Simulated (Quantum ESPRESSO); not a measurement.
**How the functional moves the magnetism of CoTe**

Aim: see how far moments and order energies of CoTe move with the functional, and what each rung costs.

Method: LDA with U = 3.5 eV on Co d (ortho-atomic projectors); plane waves with GBRV 1.5 LDA potentials, no spin-orbit coupling (settings of the first rung), in Quantum ESPRESSO 7.5.

The database entry behind the starting cell differs from later determinations by our own check (0.1 to 0.3 % short, probably kX units), so it need not match the best structure at ambient conditions.

## (1) Set-up

The structure is hexagonal, space group P6_3/mmc (No. 194). Conventional cell: a = 3.886 Å, b = 3.886 Å, c = 5.360 Å, α = 90.00°, β = 90.00°, γ = 120.00°. Co has 6 Te at 2.61 Å and 2 Co at 2.68 Å nearest. Nearest to Te lie 6 Co at 2.61 Å. Farther neighbours and most contacts between anions are not listed.

Structure file:

```cif
data_structure
_symmetry_space_group_name_H-M 'P 1'
_symmetry_Int_Tables_number 1
_cell_length_a 3.8860
_cell_length_b 3.8860
_cell_length_c 5.3600
_cell_angle_alpha 90.000
_cell_angle_beta 90.000
_cell_angle_gamma 120.000
_cell_volume 70.10
loop_
_atom_site_label
_atom_site_type_symbol
_atom_site_fract_x
_atom_site_fract_y
_atom_site_fract_z
_atom_site_occupancy
Co1 Co 0.00000 0.00000 0.00000 1
Co2 Co 0.00000 0.00000 0.50000 1
Te3 Te 0.33333 0.66667 0.25000 1
Te4 Te 0.66667 0.33333 0.75000 1
```

The cell comes from the Crystallography Open Database.

## (2) Rung 1, start ferro ++

pw.in

```
&CONTROL
  calculation = 'scf'
  prefix = 'pwscf'
  outdir = './tmp'
  pseudo_dir = './pseudo'
  disk_io = 'nowf'
  tprnfor = .true.
  tstress = .true.
/
&SYSTEM
  ibrav = 0
  nat = 4
  ntyp = 2
  ecutwfc = 40
  ecutrho = 280
  nbnd = 35
  occupations = 'smearing'
  smearing = 'fd'
  degauss = 0.00999582
  nspin = 2
  starting_magnetization(1) = 0.1765
  starting_magnetization(2) = 0
/
&ELECTRONS
  conv_thr = 8d-09
  electron_maxstep = 150
  mixing_beta = 0.3
/
ATOMIC_SPECIES
Co     58.9332 co_lda_v1.2.uspp.F.UPF
Te    127.6000 te_lda_v1.uspp.F.UPF
CELL_PARAMETERS bohr
   7.3434757203    0.0000000000    0.0000000000
  -3.6717378601    6.3596365258    0.0000000000
   0.0000000000    0.0000000000   10.1289320280
ATOMIC_POSITIONS crystal
Co      0.0000000000    0.0000000000    0.0000000000
Co      0.0000000000    0.0000000000    0.5000000000
Te      0.3333333333    0.6666666667    0.2500000000
Te      0.6666666667    0.3333333333    0.7500000000
K_POINTS automatic
6 6 6 0 0 0
HUBBARD {ortho-atomic}
U Co-3d 3.5000
```

Launch:

```
OMP_NUM_THREADS=1 mpirun -n 2 pw.x -nk 2 -in pw.in > pw.out
```

What it wrote:

```text
Program PWSCF v.7.5 starts

     Message from routine setup:
     using ibrav=0 with symmetry is DISCOURAGED, use correct ibrav instead

     K-points division:     npool     =       2
     Subspace diagonalization in iterative solution of the eigenvalue problem:

     bravais-lattice index     =            0
     lattice parameter (alat)  =       7.3435  a.u.
     unit-cell volume          =     473.0397 (a.u.)^3
     number of atoms/cell      =            4
     number of atomic types    =            2
     number of electrons       =        46.00
     number of Kohn-Sham states=           35
     kinetic-energy cutoff     =      40.0000  Ry
     charge density cutoff     =     280.0000  Ry
     scf convergence threshold =      8.0E-09
     mixing beta               =       0.3000
     number of iterations used =            8  plain     mixing
     Exchange-correlation= SLA  PZ   NOGX NOGC
                           (   1   1   0   0   0   0   0)
     Hubbard projectors: ortho-atomic
     Hubbard parameters of DFT+U (Dudarev formulation) in eV:
     U(Co-3d) =  3.5000

     Internal variables: lda_plus_u =T, lda_plus_u_kind = 0

     Internal variables: orbital_resolved =F, hub_pot_fix =F, apply_U = F

     celldm(1)=   7.343476  celldm(2)=   0.000000  celldm(3)=   0.000000
     celldm(4)=   0.000000  celldm(5)=   0.000000  celldm(6)=   0.000000

     crystal axes: (cart. coord. in units of alat)
               a(1) = (   1.000000   0.000000   0.000000 )
               a(2) = (  -0.500000   0.866025   0.000000 )
               a(3) = (   0.000000   0.000000   1.379310 )

     reciprocal axes: (cart. coord. in units 2 pi/alat)
               b(1) = (  1.000000  0.577350 -0.000000 )
               b(2) = (  0.000000  1.154701  0.000000 )
               b(3) = (  0.000000 -0.000000  0.725000 )

     PseudoPot. # 1 for Co read from file:
     co_lda_v1.2.uspp.F.UPF
     Pseudo is Ultrasoft + core correction, Zval = 17.0

     PseudoPot. # 2 for Te read from file:
     te_lda_v1.uspp.F.UPF
     Pseudo is Ultrasoft + core correction, Zval =  6.0

     atomic species   valence    mass     pseudopotential
     Co               17.00    58.93320     Co( 1.00)
     Te                6.00   127.60000     Te( 1.00)

     Starting magnetic structure
     atomic species   magnetization
     Co              0.176
     Te              0.000

     24 Sym. Ops., with inversion, found (12 have fractional translation)

   Cartesian axes

     site n.     atom                  positions (alat units)
         1        Co     tau(   1) = (   0.0000000   0.0000000   0.0000000  )
         2        Co     tau(   2) = (   0.0000000   0.0000000   0.6896552  )
         3        Te     tau(   3) = (  -0.0000000   0.5773503   0.3448276  )
         4        Te     tau(   4) = (   0.5000000   0.2886751   1.0344828  )

     number of k points=    28  Fermi-Dirac smearing, width (Ry)=  0.0100
                       cart. coord. in units 2pi/alat
        k(    1) = (   0.0000000   0.0000000   0.0000000), wk =   0.0046296
        k(    2) = (   0.0000000   0.0000000   0.1208333), wk =   0.0092593
        k(    3) = (   0.0000000   0.0000000   0.2416667), wk =   0.0092593
        k(    4) = (   0.0000000   0.0000000  -0.3625000), wk =   0.0046296
        k(    5) = (   0.0000000   0.1924501   0.0000000), wk =   0.0277778
        [... 23 further k-points ...]

     Dense  grid:    37511 G-vectors     FFT dimensions: (  40,  40,  54)

     Smooth grid:    16151 G-vectors     FFT dimensions: (  30,  30,  48)

     Check: negative core charge=   -0.000012
     Generating pointlists ...
     new r_m :   0.2774 (alat units)  2.0371 (a.u.) for type    1
     new r_m :   0.2774 (alat units)  2.0371 (a.u.) for type    2

     Initial potential from superposition of free atoms

     starting charge      43.9996, renormalised to      46.0000

     STARTING HUBBARD OCCUPATIONS:

     =================== HUBBARD OCCUPATIONS ===================
     ------------------------ ATOM    1 ------------------------
     Tr[ns(  1)] (up, down, total) =   5.00000  2.00000  7.00000
     Atomic magnetic moment for atom   1 =   3.00000
     [... lines left out ...]
     ------------------------ ATOM    2 ------------------------
     Tr[ns(  2)] (up, down, total) =   5.00000  2.00000  7.00000
     Atomic magnetic moment for atom   2 =   3.00000
     [... lines left out ...]
     Number of occupied Hubbard levels =   14.0000

     Atomic wfc used for Hubbard projectors are orthogonalized

     Starting wfcs are   34 randomized atomic wfcs +    1 random wfcs

     Self-consistent Calculation

     iteration #  1     ecut=    40.00 Ry     beta= 0.30
     Davidson diagonalization with overlap
     ethr =  1.00E-02,  avg # of iterations =  5.5

     =================== HUBBARD OCCUPATIONS ===================
     ------------------------ ATOM    1 ------------------------
     Tr[ns(  1)] (up, down, total) =   4.07148  0.95585  5.02733
     Atomic magnetic moment for atom   1 =   3.11562
     [... lines left out ...]
     ------------------------ ATOM    2 ------------------------
     Tr[ns(  2)] (up, down, total) =   4.07148  0.95585  5.02733
     Atomic magnetic moment for atom   2 =   3.11562
     [... lines left out ...]
     Number of occupied Hubbard levels =   10.0547

     total energy              =    -643.36669531 Ry
     estimated scf accuracy    <      17.91810812 Ry

     total magnetization       =     6.11 Bohr mag/cell
     absolute magnetization    =     6.36 Bohr mag/cell

     iteration #  2     ecut=    40.00 Ry     beta= 0.30
     Davidson diagonalization with overlap
     ethr =  1.00E-02,  avg # of iterations =  3.1

     total energy              =    -647.73289693 Ry
     estimated scf accuracy    <      19.42913603 Ry

     total magnetization       =     0.42 Bohr mag/cell
     absolute magnetization    =     0.53 Bohr mag/cell

     [... further iterations left out ...]

     iteration # 18     ecut=    40.00 Ry     beta= 0.30
     Davidson diagonalization with overlap
     ethr =  1.09E-10,  avg # of iterations =  2.0

     total energy              =    -649.46554243 Ry
     estimated scf accuracy    <          8.1E-09 Ry

     total magnetization       =     2.39 Bohr mag/cell
     absolute magnetization    =     3.13 Bohr mag/cell

     iteration # 19     ecut=    40.00 Ry     beta= 0.30
     Davidson diagonalization with overlap
     ethr =  1.76E-11,  avg # of iterations =  1.1

     Magnetic moment per site  (integrated on atomic sphere of radius R)
     atom   1 (R=0.277)  charge= 15.9394  magn=  1.3708
     atom   2 (R=0.277)  charge= 15.9394  magn=  1.3708
     atom   3 (R=0.277)  charge=  2.9686  magn= -0.0978
     atom   4 (R=0.277)  charge=  2.9686  magn= -0.0978

     End of self-consistent calculation

     =================== HUBBARD OCCUPATIONS ===================
     ------------------------ ATOM    1 ------------------------
     Tr[ns(  1)] (up, down, total) =   4.65120  3.26733  7.91853
     Atomic magnetic moment for atom   1 =   1.38387
     [... lines left out ...]
     ------------------------ ATOM    2 ------------------------
     Tr[ns(  2)] (up, down, total) =   4.65120  3.26733  7.91853
     Atomic magnetic moment for atom   2 =   1.38387
     [... lines left out ...]
     Number of occupied Hubbard levels =   15.8371

     [... lines left out ...]
     the Fermi energy is    12.5379 ev

!    total energy              =    -649.46554244 Ry
     estimated scf accuracy    <          2.4E-09 Ry
     smearing contrib. (-TS)   =      -0.00753294 Ry
     internal energy E=F+TS    =    -649.45800950 Ry

     The total energy is F=E-TS. E is the sum of the following terms:
     one-electron contribution =    -479.58925669 Ry
     hartree contribution      =     263.74809042 Ry
     xc contribution           =     -93.89676497 Ry
     ewald contribution        =    -339.94943233 Ry
     Hubbard energy            =       0.22935407 Ry

     total magnetization       =     2.39 Bohr mag/cell
     absolute magnetization    =     3.13 Bohr mag/cell

     convergence has been achieved in  19 iterations

     Forces acting on atoms (cartesian axes, Ry/au):

     atom    1 type  1   force =    -0.00000000   -0.00000000    0.00000000
     atom    2 type  1   force =     0.00000000    0.00000000    0.00000000
     atom    3 type  2   force =    -0.00000000   -0.00000000   -0.00000000
     atom    4 type  2   force =    -0.00000000   -0.00000000    0.00000000

     Total force =     0.000000     Total SCF correction =     0.000000

     Computing stress (Cartesian axis) and pressure

          total   stress  (Ry/bohr**3)                   (kbar)     P=       38.20
   0.00037466  -0.00000000   0.00000000           55.11       -0.00        0.00
  -0.00000000   0.00037466  -0.00000000           -0.00       55.11       -0.00
   0.00000000  -0.00000000   0.00002968            0.00       -0.00        4.37

=------------------------------------------------------------------------------=
   JOB DONE.
=------------------------------------------------------------------------------=
```

It took 74 s on 2 MPI ranks of Arm Neoverse V1, shared host; peak memory 0.38 GiB.

Spin moment in the atom's sphere by atom:

```
atom  spin moment in the atom's sphere (μB)
 Co1                                   1.37
 Co2                                   1.37
 Te3                                  -0.10
 Te4                                  -0.10
```

Numbers from this step:

* magnetization: 2.389 μB
* final state: ferromagnetic

## (3) Rung 1, start antiferro +-

pw.in

```
&CONTROL
  calculation = 'scf'
  prefix = 'pwscf'
  outdir = './tmp'
  pseudo_dir = './pseudo'
  disk_io = 'nowf'
  tprnfor = .true.
  tstress = .true.
/
&SYSTEM
  ibrav = 0
  nat = 4
  ntyp = 3
  ecutwfc = 40
  ecutrho = 280
  nbnd = 32
  occupations = 'smearing'
  smearing = 'fd'
  degauss = 0.00999582
  nspin = 2
  starting_magnetization(1) = 0.1765
  starting_magnetization(2) = -0.1765
  starting_magnetization(3) = 0
/
&ELECTRONS
  conv_thr = 8d-09
  electron_maxstep = 150
  mixing_beta = 0.3
/
ATOMIC_SPECIES
Co1    58.9332 co_lda_v1.2.uspp.F.UPF
Co2    58.9332 co_lda_v1.2.uspp.F.UPF
Te    127.6000 te_lda_v1.uspp.F.UPF
CELL_PARAMETERS bohr
   7.3434757203    0.0000000000    0.0000000000
  -3.6717378601    6.3596365258    0.0000000000
   0.0000000000    0.0000000000   10.1289320280
ATOMIC_POSITIONS crystal
Co1     0.0000000000    0.0000000000    0.0000000000
Co2     0.0000000000    0.0000000000    0.5000000000
Te      0.3333333333    0.6666666667    0.2500000000
Te      0.6666666667    0.3333333333    0.7500000000
K_POINTS automatic
6 6 6 0 0 0
HUBBARD {ortho-atomic}
U Co1-3d 3.5000
U Co2-3d 3.5000
```

What it wrote:

```text
     [... lines left out ...]
Program PWSCF v.7.5 starts
     [... lines left out ...]
     number of atoms/cell      =            4
     [... lines left out ...]
     number of electrons       =        46.00
     number of Kohn-Sham states=           32
     kinetic-energy cutoff     =      40.0000  Ry
     charge density cutoff     =     280.0000  Ry
     scf convergence threshold =      8.0E-09
     [... lines left out ...]
     12 Sym. Ops., with inversion, found
     [... lines left out ...]
     number of k points=    34  Fermi-Dirac smearing, width (Ry)=  0.0100
     [... lines left out ...]
     iteration # 22     ecut=    40.00 Ry     beta= 0.30
     [... lines left out ...]
     Magnetic moment per site  (integrated on atomic sphere of radius R)
     atom   1 (R=0.277)  charge= 15.9571  magn=  1.2316
     atom   2 (R=0.277)  charge= 15.9571  magn= -1.2312
     atom   3 (R=0.277)  charge=  2.9525  magn=  0.0000
     atom   4 (R=0.277)  charge=  2.9525  magn=  0.0000
     [... lines left out ...]
     Tr[ns(  1)] (up, down, total) =   4.60085  3.36348  7.96433
     [... lines left out ...]
     Tr[ns(  2)] (up, down, total) =   3.36372  4.60065  7.96437
     [... lines left out ...]
     the Fermi energy is    12.3721 ev
!    total energy              =    -649.44241957 Ry
     estimated scf accuracy    <          6.6E-09 Ry
     smearing contrib. (-TS)   =      -0.01361193 Ry
     [... lines left out ...]
     total magnetization       =     0.00 Bohr mag/cell
     absolute magnetization    =     2.74 Bohr mag/cell
     convergence has been achieved in  22 iterations
     [... lines left out ...]
     Total force =     0.000017     Total SCF correction =     0.000011
     [... lines left out ...]
          total   stress  (Ry/bohr**3)                   (kbar)     P=        8.18
     [... lines left out ...]
```

Wall time 92 s (2 MPI ranks); peak memory 0.39 GiB; 3.1 min of CPU time.

Spin moment in the atom's sphere by atom:

```
atom  spin moment in the atom's sphere (μB)
 Co1                                   1.23
 Co2                                  -1.23
 Te3                                   0.00
 Te4                                   0.00
```

Read from the output:

```
magnetization : 0 μB
final state   : antiferromagnetic
```

## (4) Rung 2, start ferro ++

pw.in

```
&CONTROL
  calculation = 'scf'
  prefix = 'pwscf'
  outdir = './tmp'
  pseudo_dir = './pseudo'
  disk_io = 'nowf'
  tprnfor = .true.
  tstress = .true.
/
&SYSTEM
  ibrav = 0
  nat = 4
  ntyp = 2
  ecutwfc = 40
  ecutrho = 280
  nbnd = 35
  occupations = 'smearing'
  smearing = 'fd'
  degauss = 0.00999582
  nspin = 2
  starting_magnetization(1) = 0.1765
  starting_magnetization(2) = 0
/
&ELECTRONS
  conv_thr = 8d-09
  electron_maxstep = 150
  mixing_beta = 0.3
/
ATOMIC_SPECIES
Co     58.9332 co_pbesol_v1.2.uspp.F.UPF
Te    127.6000 te_pbesol_v1.uspp.F.UPF
CELL_PARAMETERS bohr
   7.3434757203    0.0000000000    0.0000000000
  -3.6717378601    6.3596365258    0.0000000000
   0.0000000000    0.0000000000   10.1289320280
ATOMIC_POSITIONS crystal
Co      0.0000000000    0.0000000000    0.0000000000
Co      0.0000000000    0.0000000000    0.5000000000
Te      0.3333333333    0.6666666667    0.2500000000
Te      0.6666666667    0.3333333333    0.7500000000
K_POINTS automatic
6 6 6 0 0 0
HUBBARD {ortho-atomic}
U Co-3d 3.5000
```

What it wrote:

```text
     [... lines left out ...]
Program PWSCF v.7.5 starts
     [... lines left out ...]
     number of atoms/cell      =            4
     [... lines left out ...]
     number of electrons       =        46.00
     number of Kohn-Sham states=           35
     kinetic-energy cutoff     =      40.0000  Ry
     charge density cutoff     =     280.0000  Ry
     scf convergence threshold =      8.0E-09
     [... lines left out ...]
     24 Sym. Ops., with inversion, found (12 have fractional translation)
     [... lines left out ...]
     number of k points=    28  Fermi-Dirac smearing, width (Ry)=  0.0100
     [... lines left out ...]
     iteration # 20     ecut=    40.00 Ry     beta= 0.30
     [... lines left out ...]
     Magnetic moment per site  (integrated on atomic sphere of radius R)
     atom   1 (R=0.277)  charge= 15.9180  magn=  1.4298
     atom   2 (R=0.277)  charge= 15.9180  magn=  1.4298
     atom   3 (R=0.277)  charge=  2.9543  magn= -0.1194
     atom   4 (R=0.277)  charge=  2.9543  magn= -0.1194
     [... lines left out ...]
     Tr[ns(  1)] (up, down, total) =   4.66662  3.22212  7.88874
     [... lines left out ...]
     Tr[ns(  2)] (up, down, total) =   4.66662  3.22212  7.88874
     [... lines left out ...]
     the Fermi energy is    12.7265 ev
!    total energy              =    -649.12481196 Ry
     estimated scf accuracy    <          7.5E-09 Ry
     smearing contrib. (-TS)   =      -0.00751586 Ry
     [... lines left out ...]
     total magnetization       =     2.43 Bohr mag/cell
     absolute magnetization    =     3.33 Bohr mag/cell
     convergence has been achieved in  20 iterations
     [... lines left out ...]
     Total force =     0.000000     Total SCF correction =     0.000000
     [... lines left out ...]
          total   stress  (Ry/bohr**3)                   (kbar)     P=       84.11
     [... lines left out ...]
```

Elapsed: 77 s, on 2 MPI ranks; peak memory 0.38 GiB.

This step gave:

```
magnetization  : 2.426 μB
final state    : ferromagnetic
largest moment : 1.430 μB
```

## (5) Rung 2, start antiferro +-

pw.in

```
&CONTROL
  calculation = 'scf'
  prefix = 'pwscf'
  outdir = './tmp'
  pseudo_dir = './pseudo'
  disk_io = 'nowf'
  tprnfor = .true.
  tstress = .true.
/
&SYSTEM
  ibrav = 0
  nat = 4
  ntyp = 3
  ecutwfc = 40
  ecutrho = 280
  nbnd = 32
  occupations = 'smearing'
  smearing = 'fd'
  degauss = 0.00999582
  nspin = 2
  starting_magnetization(1) = 0.1765
  starting_magnetization(2) = -0.1765
  starting_magnetization(3) = 0
/
&ELECTRONS
  conv_thr = 8d-09
  electron_maxstep = 150
  mixing_beta = 0.3
/
ATOMIC_SPECIES
Co1    58.9332 co_pbesol_v1.2.uspp.F.UPF
Co2    58.9332 co_pbesol_v1.2.uspp.F.UPF
Te    127.6000 te_pbesol_v1.uspp.F.UPF
CELL_PARAMETERS bohr
   7.3434757203    0.0000000000    0.0000000000
  -3.6717378601    6.3596365258    0.0000000000
   0.0000000000    0.0000000000   10.1289320280
ATOMIC_POSITIONS crystal
Co1     0.0000000000    0.0000000000    0.0000000000
Co2     0.0000000000    0.0000000000    0.5000000000
Te      0.3333333333    0.6666666667    0.2500000000
Te      0.6666666667    0.3333333333    0.7500000000
K_POINTS automatic
6 6 6 0 0 0
HUBBARD {ortho-atomic}
U Co1-3d 3.5000
U Co2-3d 3.5000
```

What it wrote:

```text
     [... lines left out ...]
Program PWSCF v.7.5 starts
     [... lines left out ...]
     number of atoms/cell      =            4
     [... lines left out ...]
     number of electrons       =        46.00
     number of Kohn-Sham states=           32
     kinetic-energy cutoff     =      40.0000  Ry
     charge density cutoff     =     280.0000  Ry
     scf convergence threshold =      8.0E-09
     [... lines left out ...]
     12 Sym. Ops., with inversion, found
     [... lines left out ...]
     number of k points=    34  Fermi-Dirac smearing, width (Ry)=  0.0100
     [... lines left out ...]
     iteration # 21     ecut=    40.00 Ry     beta= 0.30
     [... lines left out ...]
     Magnetic moment per site  (integrated on atomic sphere of radius R)
     atom   1 (R=0.277)  charge= 15.9292  magn=  1.3615
     atom   2 (R=0.277)  charge= 15.9292  magn= -1.3609
     atom   3 (R=0.277)  charge=  2.9420  magn=  0.0000
     atom   4 (R=0.277)  charge=  2.9420  magn=  0.0000
     [... lines left out ...]
     Tr[ns(  1)] (up, down, total) =   4.64321  3.27514  7.91835
     [... lines left out ...]
     Tr[ns(  2)] (up, down, total) =   3.27544  4.64297  7.91841
     [... lines left out ...]
     the Fermi energy is    12.5828 ev
!    total energy              =    -649.09710263 Ry
     estimated scf accuracy    <          5.9E-09 Ry
     smearing contrib. (-TS)   =      -0.01297642 Ry
     [... lines left out ...]
     total magnetization       =     0.00 Bohr mag/cell
     absolute magnetization    =     3.05 Bohr mag/cell
     convergence has been achieved in  21 iterations
     [... lines left out ...]
     Total force =     0.000022     Total SCF correction =     0.000013
     [... lines left out ...]
          total   stress  (Ry/bohr**3)                   (kbar)     P=       63.65
     [... lines left out ...]
```

Run time: 91 s. Hardware: 2 MPI ranks; peak memory 0.4 GiB; 3 min of CPU time.

Numbers from this step:

```
magnetization  : 0 μB
final state    : antiferromagnetic
largest moment : 1.361 μB
```

[end of part 1 of 3]

[Logs and program files are shortened in this print: banners, set-up blocks, solver, clock and traceback lines can be left out without a mark of their own.]

[Logs are printed without paths, hosts, clocks, repeated set-up lines and the standing remarks that a program may print on its own settings, such as how far it seeks lower states.]

[Hosts, paths, dates, database ids (printed as entryN), source tags and the programs' standing remarks are cut or masked in the printed files.]

[Where a cell is said to come from a database of computed structures, the database is the Materials Project.]
